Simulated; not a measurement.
# Heat capacity, zero-point energy and entropy of HfB₂ from moments of its phonon spectrum

## The problem

Hafnium diboride is a metallic ceramic with a very high melting point, considered for parts that must survive fast heating. An engineer who models such heating needs its heat capacity and entropy, and would like to replace the whole phonon spectrum by a single characteristic temperature. The crystal makes this a hard test. Layers of heavy hafnium alternate with stiff, graphite-like sheets of boron, and a hafnium atom has some sixteen times the mass of a boron atom.

The data are averages over a computed harmonic spectrum.

| quantity | symbol | value | unit | origin |
| --- | --- | --- | --- | --- |
| Debye temperature that reproduces the mean square frequency of the computed spectrum | $\Theta_2$ | 978.0 | K | computed [1] |
| geometric mean frequency of the spectrum | $\tilde\nu_{\log}$ | 393.5 | cm⁻¹ | computed [1] |
| temperature for the heat capacity | $T$ | 350 | K | chosen condition |
| temperature for the entropy | $T'$ | 1000 | K | chosen condition |
| arithmetic mean frequency of the spectrum | $\langle\tilde\nu\rangle$ | 471.0 | cm⁻¹ | computed [1] |
| highest frequency of the spectrum | $\tilde\nu_{\max}$ | 818.1 | cm⁻¹ | computed [1] |

[1] Computed: unnamed code, DFT PBE, scalar-relativistic, plane waves, PAW; PAW set soft_1.

Constants: $R$ = 8.3145 J/(mol K); $k_B$ = 8.6173×10⁻⁵ eV/K; $hc/k_B$ = 1.4388 K per cm⁻¹.

The spectrum comes from this run:

The runs behind the computed values (settings):

| task | program | k mesh | q mesh or supercell | cutoff | occupations | volume an atom (Å³) | gap on the mesh (eV) |
| --- | --- | --- | --- | --- | --- | --- | --- |
| phonons by linear response | unnamed code | 12×12×12 | 6×6×4 | 420 eV | methfessel-paxton 0.2 eV | 9.9580 | none |

All molar quantities below refer to a mole of atoms; a mole of HfB₂ has three times as much.

1. Find the heat capacity at 350 K from a Debye and from an Einstein spectrum, both with the true mean square frequency.
2. Find the zero-point energy an atom from the same Debye spectrum, and identify the average on which it really depends.
3. Find the entropy at 1000 K from its high-temperature series. Which Debye temperature would suit the entropy, and what would the one from part 1 do?
4. Compare with sums over the full spectrum. Can one parameter serve all three quantities?

## Heat capacity from the mean square frequency

A harmonic mode of frequency $\omega$ contributes

$$C=k_B\frac{x^2e^x}{(e^x-1)^2},\qquad x=\frac{\hbar\omega}{k_BT}.$$

There are three modes an atom. At high temperature their sum is $3R\,(1-\langle x^2\rangle/12+\dots)$, so a model with the right $\langle\omega^2\rangle$ has the right first quantum correction by construction. The test must therefore lie well below the Debye temperature, as 350 K does.

The Debye approximation replaces the true spectrum by $g\propto\omega^2$ up to a cut-off $\omega_D=k_B\Theta_2/\hbar$, for which $\langle\omega^2\rangle=\tfrac35\omega_D^2$. Averaging the mode formula gives

$$C_D=\frac{9R}{x_D^3}\,I,\qquad I=\int_0^{x_D}\frac{t^4e^t}{(e^t-1)^2}\,dt,\qquad x_D=\frac{\Theta_2}{T}=\frac{978.0}{350}=2.794.$$

The integral is done by Simpson's rule with eight intervals.

Integrand t⁴eᵗ/(eᵗ − 1)² at 9 even points from 0 to the upper limit (arithmetic):

| t | integrand | Simpson weight |
| --- | --- | --- |
| 0 | 0 | 1 |
| 0.3493 | 0.1207 | 4 |
| 0.6985 | 0.4685 | 2 |
| 1.048 | 1.003 | 4 |
| 1.397 | 1.663 | 2 |
| 1.746 | 2.380 | 4 |
| 2.095 | 3.084 | 2 |
| 2.445 | 3.715 | 4 |
| 2.794 | 4.230 | 1 |

Multiply each integrand by its weight, add, and multiply the sum by a third of the step, $2.794/24$. The result is $I=5.068$, and

$$C_D=\frac{9\times8.3145\times5.068}{2.794^3}=17.39\ \text{J/(mol K)}.$$

The Einstein approximation puts every mode at one frequency. The same $\langle\omega^2\rangle$ requires

$$x_E=\sqrt{3/5}\;x_D=\sqrt{0.6}\times2.794=2.164.$$

With $e^{x_E}=8.706$ and $(e^{x_E}-1)^2=7.706^2=59.38$,

$$C_E=3R\frac{x_E^2e^{x_E}}{(e^{x_E}-1)^2}=\frac{3\times8.3145\times2.164^2\times8.706}{59.38}=17.13\ \text{J/(mol K)}.$$

The sign of the Einstein error can be known in advance. The mode formula can be written

$$\frac{x^2e^x}{(e^x-1)^2}=\left[\frac{x/2}{\sinh(x/2)}\right]^2=\prod_{n=1}^{\infty}\left(1+\frac{x^2}{4\pi^2n^2}\right)^{-2}.$$

Each factor is a positive, decreasing and convex function of $x^2$, and so is their product. The average of a convex function is never less than its value at the average. The Einstein result is therefore a lower bound for every harmonic spectrum with this $\langle\omega^2\rangle$.

## Zero-point energy and the mean frequency

Each mode holds $\tfrac12\hbar\omega$ at absolute zero, so an atom has $\tfrac32\hbar\langle\omega\rangle$. The Debye shape has $\langle\omega\rangle=\tfrac34\omega_D$, hence

$$Z=\tfrac98k_B\Theta_2=\tfrac98\times8.6173\times10^{-5}\times978.0\times10^3=94.81\ \text{meV},$$

where $10^3$ converts eV to meV.

The average that matters is thus the arithmetic mean, which the fit to $\langle\omega^2\rangle$ does not control. As a wavenumber, the Debye cut-off is

$$\tilde\nu_D=\frac{978.0}{1.4388}=679.7\ \text{cm}^{-1}.$$

Three quarters of this is about 510 cm⁻¹, whereas the true mean is 471.0 cm⁻¹. A lower mean at equal mean square implies a wider spread of frequencies. At the upper end, the true spectrum reaches 818.1 cm⁻¹, well beyond the Debye cut-off.

## Entropy and the geometric mean frequency

Integrating $C/T$ term by term, with the constant fixed by the classical limit of a mode, gives

$$S=3R\left[1+\ln\frac{k_BT'}{\hbar\omega_{\log}}+\frac{\langle x^2\rangle}{24}-\frac{\langle x^4\rangle}{960}+\dots\right].$$

At 1000 K the fourth-order term is of order 0.01 J/(mol K) and is dropped. The second-order term follows from $\langle x^2\rangle=\tfrac35(\Theta_2/T')^2=0.6\times0.9780^2=0.5739$, which divided by 24 is 0.02391. Then

$$S=3\times8.3145\left[1+\ln\frac{1000}{1.4388\times393.5}+0.02391\right]=39.73\ \text{J/(mol K)}.$$

This uses two averages, $\omega_{\log}$ and $\langle\omega^2\rangle$, so it is not yet a one-parameter model. For a Debye shape $\omega_{\log}=e^{-1/3}\omega_D$, and the Debye temperature with the correct logarithmic term is

$$\Theta_0=e^{1/3}\times1.4388\times393.5=790.2\ \text{K}.$$

A Debye model with $\Theta_2$ instead would give too little entropy by $3R\ln(978.0/790.2)$, roughly 5 J/(mol K). With $\Theta_0$ only the small second-order term is wrong. It scales as the square of the Debye temperature and loses about a third, which lowers the entropy by roughly 0.2 J/(mol K).

## Comparison with the full spectrum

The references are harmonic sums over the same computed spectrum from which the averages were taken. They test the assumed shape of the spectrum, not the density functional.

| quantity | estimate | reference | unit | estimate less reference |
| --- | --- | --- | --- | --- |
| Debye heat capacity at 350 K, against the sum over the full harmonic spectrum | 17.39 | 17.89 (a) | J/(mol K) | −0.50 (−2.8 %) |
| Einstein heat capacity at 350 K, against the sum over the full harmonic spectrum | 17.13 | 17.89 (a) | J/(mol K) | −0.76 (−4.2 %) |
| zero-point energy an atom, against the sum over the full harmonic spectrum | 94.81 | 87.60 (a) | meV | +7.2 (+8.2 %) |
| entropy at 1000 K, against the sum over the full harmonic spectrum | 39.73 | 39.72 (a) | J/(mol K) | +0.010 (+0.0 %) |

(a) Full calculation, as in [1].

The zero-point error is fully accounted for: it is the ratio of the Debye mean frequency to the true one. The heat capacities err in the opposite direction. The Einstein value lies below the reference, as it must. The Debye shape has some spread and recovers part of the deficit, but the true spectrum is wider still. The full calculation shows a wide gap in the spectrum, with a third of the modes, mainly hafnium motion, below it and two thirds, mainly boron motion, above it.

The entropies agree, but the inputs almost contain this answer: $\omega_{\log}$ fixes the leading term for any spectrum. The agreement shows that the series has converged at 1000 K, and says nothing in favour of a Debye shape.

One parameter therefore does not serve all three quantities. $\Theta_2$ is adequate for the heat capacity at 350 K if an error of about 3 % is acceptable, but it is poor for the entropy. $\Theta_0$ suits the entropy, yet it would reduce the zero-point energy by about a fifth and carry it well below the reference. Far below room temperature neither choice is safe, because the heat capacity then depends mainly on the low-frequency modes and, at the lowest temperatures, on the sound velocities.

## The next better calculation

The natural next model has two frequencies, a lower one for a third of the modes and a higher one for the other two thirds, as the composition suggests. Fixing them by $\langle\omega\rangle$ and $\langle\omega^2\rangle$ lowers the zero-point energy to its exact harmonic value and raises the heat capacity above the Einstein result.

For comparison with a measured $C_P$, thermal expansion and the conduction electrons come next. Both raise the heat capacity.

Wall times in the study that this comes from, which may hold more runs than are used here (PBE, HfB2, 3 atoms, cutoff 420 eV), all on 1 × NVIDIA GB200 (shared by up to 2 runs) with 16 threads of Arm Neoverse V2, shared host:

| run | k-mesh | q-mesh | dense mesh | runs | wall time |
| --- | --- | --- | --- | --- | --- |
| cell relaxation | 12×12×8 | – | – | 2 | 2.6 to 3 s each |
| DFPT phonons and electron-phonon coupling | 12×12×12 | 6×6×4 | 24×24×16 | 1 | 3.2 min |

[Starting structures of one or more of these runs were taken from the Crystallography Open Database.]
